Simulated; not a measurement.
# ZnS (Wurtzite-2H): accuracy against cost in an optics calculation

Which mesh, basis and number of bands does the spectrum of ZnS (Wurtzite-2H) need?

Method: DFT, PBE, plane-wave PAW, default files, scalar-relativistic, independent-particle optical response without local fields.

The database entry behind the starting cell differs from later determinations by our own check (about 0.4 % short), so it need not match the best structure at ambient conditions.

### 1. Set-up

It takes space group P6_3mc (No. 186, hexagonal). Conventional cell: a = 3.811 Å, b = 3.811 Å, c = 6.234 Å, α = 90.00°, β = 90.00°, γ = 120.00°. Nearest to Zn lie 4 S at 2.31 to 2.40 Å. Nearest to S lie 4 Zn at 2.31 to 2.40 Å. Farther neighbours and most contacts between anions are not listed.

### 2. Ground state and bands

First the ground state: is it a metal or has it a gap?

Contents of input.yaml:

```yaml
crystal:
  lattice:
    - [3.811, 0.0, 0.0]
    - [-1.9055, 3.3004228138, 0.0]
    - [0.0, 0.0, 6.234]
  atoms:
    - { symbol: Zn, position: [0.6666666667, 0.3333333333, 0.5] }
    - { symbol: Zn, position: [0.3333333333, 0.6666666667, 0.0] }
    - { symbol: S, position: [0.6666666667, 0.3333333333, 0.885] }
    - { symbol: S, position: [0.3333333333, 0.6666666667, 0.385] }
kpoints:
  mp_grid: { grid: [7, 7, 4] }
  band_path:
    path:
      - [[0.0, 0.0, 0.0], [0.5, 0.0, 0.0], [0.33333333, 0.33333333, 0.0], [0.0, 0.0, 0.0], [0.0, 0.0, 0.5], [0.5, 0.0, 0.5], [0.33333333, 0.33333333, 0.5], [0.0, 0.0, 0.5]]
      - [[0.5, 0.0, 0.5], [0.5, 0.0, 0.0]]
      - [[0.33333333, 0.33333333, 0.0], [0.33333333, 0.33333333, 0.5]]
    npoints: 5
scf:
  occupations: { method: fermi_dirac, width: 0.05 }
  n_extra_bands: 8
hamiltonian:
  xc: pbe
  pseudopotentials: { kind: paw }
output:
  forces: true
  stress: true
  populations: true
  write_bands: true
```

Launch:

```
$ dft run input.yaml --threads 4 --pin off --max-ram 8192MiB --backend cpu --events-out ev --progress --plain --runs-dir out
```

The program printed:

```text
[...]
Crystal: 4 atoms, lattice volume = 78.411 Å³
Basis set: ecut = 420 eV, 1521 PW (Γ), exchange–correlation on 54×54×90 points (8 copies of the dense FFT grid, shifted against one another)
Bands: 26, of which v1, the nominal top of the filled ones, is band 18 counted from 1 (17 counted from 0)
[...]
Space group: P63mc (ITA 186), of the structure as read, at distance tolerance 4.3e-5 Å
k-points: 24 of 196 (time reversal used)
[...]
preconditioner: auto → Resta (q_TF=auto, 2.396 Å⁻¹)  ε∞=5.2  [insulator: Δε(μ)=2.243 eV  Ē_g=12.232 eV  σ=0.050 eV  W_gap=1.00  n_scr=22 (ndim 8)  ℏωp=25.2 eV  f_vac=0.040  D(μ)=0.00/eV (n_scr^D=0)  ε∞_Penn≈5.2]
[...]
SCF 1 converged in 6 iterations: F = -8445.419711 eV  dr2 = 8.38e-8
[...]
SCF converged after 6 iterations
Free energy (F): -8445.419711 eV
[...]
Fermi energy:    7.018779 eV
[...]
```

Elapsed: 2 s, on 4 threads of Arm Neoverse V2, shared host; peak memory 0.37 GiB; 7.5 s of CPU time.

There is a gap, 2.25 eV on the path, so no carriers' term is needed. The cell is left with a pressure of 2.3 GPa and forces up to 0.32 eV/Å, as it stands unrelaxed at this level.

### 3. Spectrum

With the density converged, the vertical transitions are summed over the zone.

input.yaml, the sections that differ from step 2:

```yaml
kpoints:
  mp_grid: { grid: [7, 7, 4] }
scf:
  occupations: { method: fixed }
output:
  optics:
    e_range: [0, 15]
    de: 0.05
    sigma: 0.15
    nscf_kmesh: { grid: [12, 12, 6] }
    bands: { spectra_wanted_up_to: 15 }
# crystal, hamiltonian: as in step 2
```

The program printed:

```text
[...]
Crystal: 4 atoms, lattice volume = 78.411 Å³
Basis set: ecut = 420 eV, 1521 PW (Γ)
Bands: 22, of which v1, the nominal top of the filled ones, is band 18 counted from 1 (17 counted from 0)
[...]
k-points: 24 of 196 (time reversal used)
[...]
SCF 1 converged in 9 iterations: F = -8445.419758 eV  dr2 = 6.93e-12
[...]
SCF converged after 9 iterations
Free energy (F): -8445.419758 eV
[...]
Fermi energy:    5.866352 eV
[...]
(head of the table of spectra)
# eps_inf(xx yy zz) = 6.232392 6.232392 6.277543
# eps_inf_bands = all
# eps_inf_summed_bands(xx yy zz) = 6.153089 6.153089 6.197297
# eps_inf_completed(xx yy zz) = 6.232392 6.232392 6.277543
# k_sum = mesh_cells
# eps2_relative_error = 0.0010
# eps_inf_relative_error = 0.0038
# f_sum_n_eff(xx yy zz) = 16.693649 16.693649 16.623235 of n_electrons = 36.000000
# f_sum_n_eff_momentum_only(xx yy zz) = 18.554676 18.554676 18.461037
# n_bands = 47
# n_bands_set_by = photon_energy
# valid_up_to_ev = 24.249731
# evaluated_top_ev = 41.200000
# all_electron_strengths = true
# band_completion = completed
# lanczos_steps = 8
# wanted_up_to_ev = 15.000000
# change_inside_cells = 0.0001 (estimated)
```

Elapsed: 30 s, on 4 threads; peak memory 1.1 GiB; 2 min of CPU time.

Im ε against photon energy; read off at these points:

```csv
photon energy (eV),E ∥ x or y,E ∥ z
1.50,0,0
2.00,0.00167,0.00259
2.50,0.614,0.734
3.00,0.979,1.18
3.50,1.26,1.52
4.00,3.37,2.04
4.50,4.50,5.11
5.00,7.79,11.1
5.25,10.6,11.7
5.40,11.7,11.7
5.50,11.1,11.6
5.85,11.8,8.80
6.00,10.6,6.72
6.50,9.28,9.72
6.75,10.9,12.6
7.00,12.0,11.3
7.50,8.02,6.59
8.00,6.21,6.07
8.50,6.13,5.54
9.00,3.71,3.57
9.50,3.28,3.01
10.00,3.35,3.49
10.50,2.92,3.02
11.00,1.92,1.95
11.50,1.55,1.57
12.00,1.45,1.47
12.50,1.14,1.08
13.00,1.07,1.04
13.50,0.913,0.968
14.00,0.748,0.896
14.50,0.749,0.739
15.00,0.645,0.742
```

The most distinct maxima of the Im ε (E ∥ x or y) lie at 5.85 and 6.95 eV, the highest at 6.95 eV. 

### 4. K-mesh of the sum at mesh points

A plain sum over mesh points converges slowly, because sharp features of the joint density of states are sampled at few places.

Edit input.yaml of step 3 so:

```diff
@@ -22,3 +22,4 @@
     sigma: 0.15
-    nscf_kmesh: { grid: [12, 12, 6] }
+    nscf_kmesh: { grid: [4, 4, 3] }
+    kdotp_interpolation: "off"
     bands: { spectra_wanted_up_to: 15 }
```

The other runs of the series differ from it in this setting alone.

```csv
k-mesh of the sum at mesh points,"electronic dielectric constant ε∞, mean over x, y and z (by symmetry where fewer were run)",against the last (%),curve against the last (%),time,memory (GiB)
4×4×3,7.264,+16.26,53.1,2.7 s,0.36
6×6×3,6.524,+4.43,32.2,3.5 s,0.37
7×7×4,6.352,+1.67,25.3,4.8 s,0.39
10×10×6,6.259,+0.19,15.4,8.3 s,0.51
13×13×7,6.25,+0.03,12.4,12 s,0.62
18×18×10,6.247,+0.00,0.0,28 s,1.2
```

The curve's departure is the area between Im ε of a run and of the last, over the area under the last, as far as both reach. Times are for 4 threads of Arm Neoverse V2, shared host.

The Im ε, E ∥ x or y has structure finer than the step of the table below, so its rows give means over 0.5 eV, whole bins alone (the curve runs from 0 to 15 eV). Peaks (eV: height): 4×4×3 2.25: 8.37, 3.90: 11.5, 4.75: 11.2, 5.30: 23.1, 5.80: 24.5, 6.40: 11.2, 7.10: 13.9; 10×10×6 5.35: 14.1, 5.85: 12.3, 6.65: 13.5, 8.50: 7.62; 18×18×10 5.60: 11.4, 6.90: 12.6.

The runs together, line E ∥ x or y. The Im ε, E ∥ x or y by photon energy; means over each step:

```csv
photon energy (eV),4×4×3,10×10×6,18×18×10
1.5,0,0,0
2.0,2.10,0.168,0.0341
2.5,2.37,0.341,0.588
3.0,4.3e-4,0.985,1.00
3.5,3.73,1.48,1.32
4.0,6.47,3.06,3.12
4.5,6.78,5.02,4.66
5.0,7.77,7.17,8.07
5.5,17.6,11.7,11.0
6.0,11.8,8.98,10.4
6.5,7.96,11.0,8.97
7.0,11.4,10.7,11.2
7.5,5.58,7.74,8.03
8.0,2.57,5.57,6.24
8.5,4.36,6.60,5.78
9.0,3.83,3.99,3.79
9.5,4.98,2.78,3.27
10.0,3.97,3.36,3.30
10.5,2.68,3.09,2.86
11.0,2.62,1.80,1.97
11.5,2.32,1.55,1.53
12.0,1.37,1.43,1.47
12.5,1.17,1.18,1.11
13.0,0.813,1.12,1.08
13.5,0.617,0.833,0.924
14.0,0.685,0.771,0.744
14.5,0.849,0.770,0.753
```

From 10×10×6 on, the result stays within 1 % of the last run, at 30 % of its time. The curve still moves by 12 % between the last two runs.

### 5. K-mesh with k·p interpolation

Interpolation inside the mesh's cells should converge on much coarser meshes.

Edit input.yaml of step 4 so:

```diff
@@ -22,4 +22,3 @@
     sigma: 0.15
-    nscf_kmesh: { grid: [4, 4, 3] }
-    kdotp_interpolation: "off"
+    nscf_kmesh: { grid: [6, 6, 2] }
     bands: { spectra_wanted_up_to: 15 }
```

The other runs of the series differ from it in this setting alone.

```csv
k-mesh with k·p interpolation,"electronic dielectric constant ε∞, mean over x, y and z (by symmetry where fewer were run)",against the last (%),main peak (eV),curve against the last (%),time,memory (GiB)
6×6×2,6.248,+0.01,6.94,0.1,12 s,0.62
6×6×3,6.248,+0.01,6.94,0.0,16 s,0.63
9×9×4,6.248,+0.00,6.94,0.0,41 s,0.82
12×12×6,6.247,+0.00,6.94,0.0,30 s,1.1
15×15×8,6.247,+0.00,6.94,0.0,53 s,1.5
```

Times are for 4 threads of Arm Neoverse V2, shared host.

The runs together, line E ∥ x or y. Im ε, E ∥ x or y against photon energy; read off at these points:

```csv
photon energy (eV),6×6×2,9×9×4 = 15×15×8
1.50,0,0
2.00,0.00190,0.00169
2.50,0.614,0.615
3.00,0.980,0.978
3.50,1.26,1.26
4.00,3.36,3.37
4.50,4.51,4.50
5.00,7.79,7.79
5.40,11.7,11.7
5.50,11.1,11.1
5.85,11.8,11.8
6.00,10.6,10.6
6.50,9.30,9.28
7.00,12.0,12.0
7.50,8.03,8.02
8.00,6.21,6.21
8.50,6.14,6.13
9.00,3.72,3.70
9.50,3.28,3.28
10.00,3.35,3.35
10.50,2.92,2.92
11.00,1.91,1.92
11.50,1.55,1.54
12.00,1.45,1.45
12.50,1.14,1.14
13.00,1.08,1.07
13.50,0.912,0.913
14.00,0.749,0.749
14.50,0.749,0.749
15.00,0.645,0.646
```

Even the cheapest run, 6×6×2, lies within 1 % of the last. The whole curve is within 5 % from 6×6×2 on.

### 6. Number of bands

Each empty band adds transitions at higher energy and a little to the static response.

Edit input.yaml of step 5 so:

```diff
@@ -22,3 +22,3 @@
     sigma: 0.15
-    nscf_kmesh: { grid: [6, 6, 2] }
-    bands: { spectra_wanted_up_to: 15 }
+    nscf_kmesh: { grid: [12, 12, 6] }
+    bands: { spectra_wanted_up_to: 6 }
```

The other runs of the series differ from it in this setting alone.

```csv
number of bands,ε∞ from the summed bands alone,against the last (%),main peak (eV),time,memory (GiB)
29 bands,6.064,-2.47,6.94,19 s,0.92
36 bands,6.141,-1.23,6.94,25 s,0.98
47 bands,6.168,-0.80,6.94,30 s,1.1
67 bands,6.193,-0.40,6.94,43 s,1.3
105 bands,6.217,+0.00,6.94,71 s,1.6
```

Times are for 4 threads of Arm Neoverse V2, shared host.

The runs together, line E ∥ x or y. Table of Im ε, E ∥ x or y, 29 bands = 47 bands = 105 bands by photon energy; read off at these points:

photon energy (eV), Im ε, E ∥ x or y, 29 bands = 47 bands = 105 bands and a bar:
```
     1.80        0.0 
     2.00        0.0 
     2.20        0.1 
     2.40        0.5 #
     2.60        0.7 ##
     2.80        0.9 ##
     3.00        1.0 ##
     3.20        1.1 ###
     3.40        1.2 ###
     3.60        1.3 ###
     3.80        1.9 #####
     4.00        3.4 ########
     4.20        3.8 #########
     4.40        4.1 ##########
     4.60        5.2 #############
     4.80        6.5 ################
     5.00        7.8 ###################
     5.20        9.9 ########################
     5.40       11.7 #############################
     5.60       10.5 ##########################
     5.80       11.6 ############################
     5.85       11.8 #############################
     6.00       10.6 ##########################
     6.20        8.2 ####################
     6.40        8.5 #####################
     6.60       10.0 ########################
     6.80       11.4 ############################
     6.95       12.3 ##############################
     7.00       12.0 #############################
     7.20        9.5 #######################
     7.40        8.5 #####################
```

From 47 bands on, the result stays within 1 % of the last run, at 43 % of its time. With the program's estimate for the higher bands added, the runs give 6.247 to 6.248, so the estimate removes most of this error.

### 7. Basis size

The basis has to describe filled and empty states alike.

Edit input.yaml of step 6 so:

```diff
@@ -17,2 +17,4 @@
   pseudopotentials: { kind: paw }
+basis:
+  ecutwfc: 230.0
 output:
@@ -23,2 +25,2 @@
     nscf_kmesh: { grid: [12, 12, 6] }
-    bands: { spectra_wanted_up_to: 6 }
+    bands: { spectra_wanted_up_to: 15 }
```

The other runs of the series differ from it in this setting alone.

```csv
basis size,"electronic dielectric constant ε∞, mean over x, y and z (by symmetry where fewer were run)",against the last (%),main peak (eV),curve against the last (%),time,memory (GiB)
230 eV,6.028,-3.50,5.94,10.0,21 s,0.96
290 eV,6.196,-0.80,6.97,2.5,23 s,1
360 eV,6.246,-0.01,6.94,0.1,28 s,1.1
420 eV,6.247,+0.02,6.94,0.1,30 s,1.1
520 eV,6.246,+0.00,6.94,0.0,37 s,1.2
670 eV,6.246,+0.00,6.94,0.0,49 s,1.3
```

Times are for 4 threads of Arm Neoverse V2, shared host.

From 290 eV on, the result stays within 1 % of the last run, at 48 % of its time. The whole curve is within 5 % from 290 eV on.

### 8. K-mesh of the static perturbation run

This series holds local fields and the functional's kernel, unlike the sums above. Perturbation theory needs no empty bands, but the field response converges with the mesh more slowly than the energy.

input.yaml, the sections that differ from step 7:

```yaml
kpoints:
  mp_grid: { grid: [4, 4, 2] }
dielectric:
  field_mesh: kpoints
# crystal, scf, hamiltonian: as in step 7
# basis: removed
# output: removed
```

The other runs of the series differ from it in this setting alone.

```csv
k-mesh of the static perturbation run,"electronic dielectric constant ε∞, mean over x, y and z (by symmetry where fewer were run)",against the last (%),time,memory (GiB)
4×4×2,5.508,-5.85,3.6 s,0.42
5×5×3,5.696,-2.64,5.8 s,0.47
7×7×4,5.818,-0.54,14 s,0.67
9×9×5,5.85,+0.00,27 s,0.99
```

Times are for 4 threads of Arm Neoverse V2, shared host.

From 7×7×4 on, the result stays within 1 % of the last run, at 54 % of its time.

### 9. Summary of results

| Item | Value |
| --- | --- |
| k-mesh of the sum at mesh points | 10×10×6 (6.259, 8.3 s) |
| k-mesh with k·p interpolation | 6×6×2 (6.248, 12 s) |
| number of bands | 47 bands (6.168, 30 s) |
| basis size | 290 eV (6.196, 23 s) |
| k-mesh of the static perturbation run | 7×7×4 (5.818, 14 s) |

In words: Settings that hold the static response within 1 %: k-mesh of the sum at mesh points: 10×10×6; k-mesh of the static perturbation run: 7×7×4; basis size: 290 eV; number of bands (summed bands alone): 47 bands; k-mesh with k·p interpolation: 6×6×2. The static response is most sensitive to the k-mesh of the sum at mesh points, where the cheapest run is off by 16.3 %. For the whole curve within 5 %: k-mesh with k·p interpolation: 6×6×2; basis size: 290 eV. Converging each setting alone doesn't prove that they hold together. Convergence concerns the numerics only. In the base spectrum excitons and phonon-assisted transitions are missing, and so are local fields; PBE gaps are as a rule too small, which pulls the onset down and ε∞ up. In the base run ε includes the program's bounded estimate of what the bands above those summed add.

[Logs are printed without paths, hosts, clocks, repeated set-up lines and the standing remarks that a program may print on its own settings, such as how far it seeks lower states.]

[Hosts, paths, dates, database ids (printed as entryN), source tags and the programs' standing remarks are cut or masked in the printed files.]
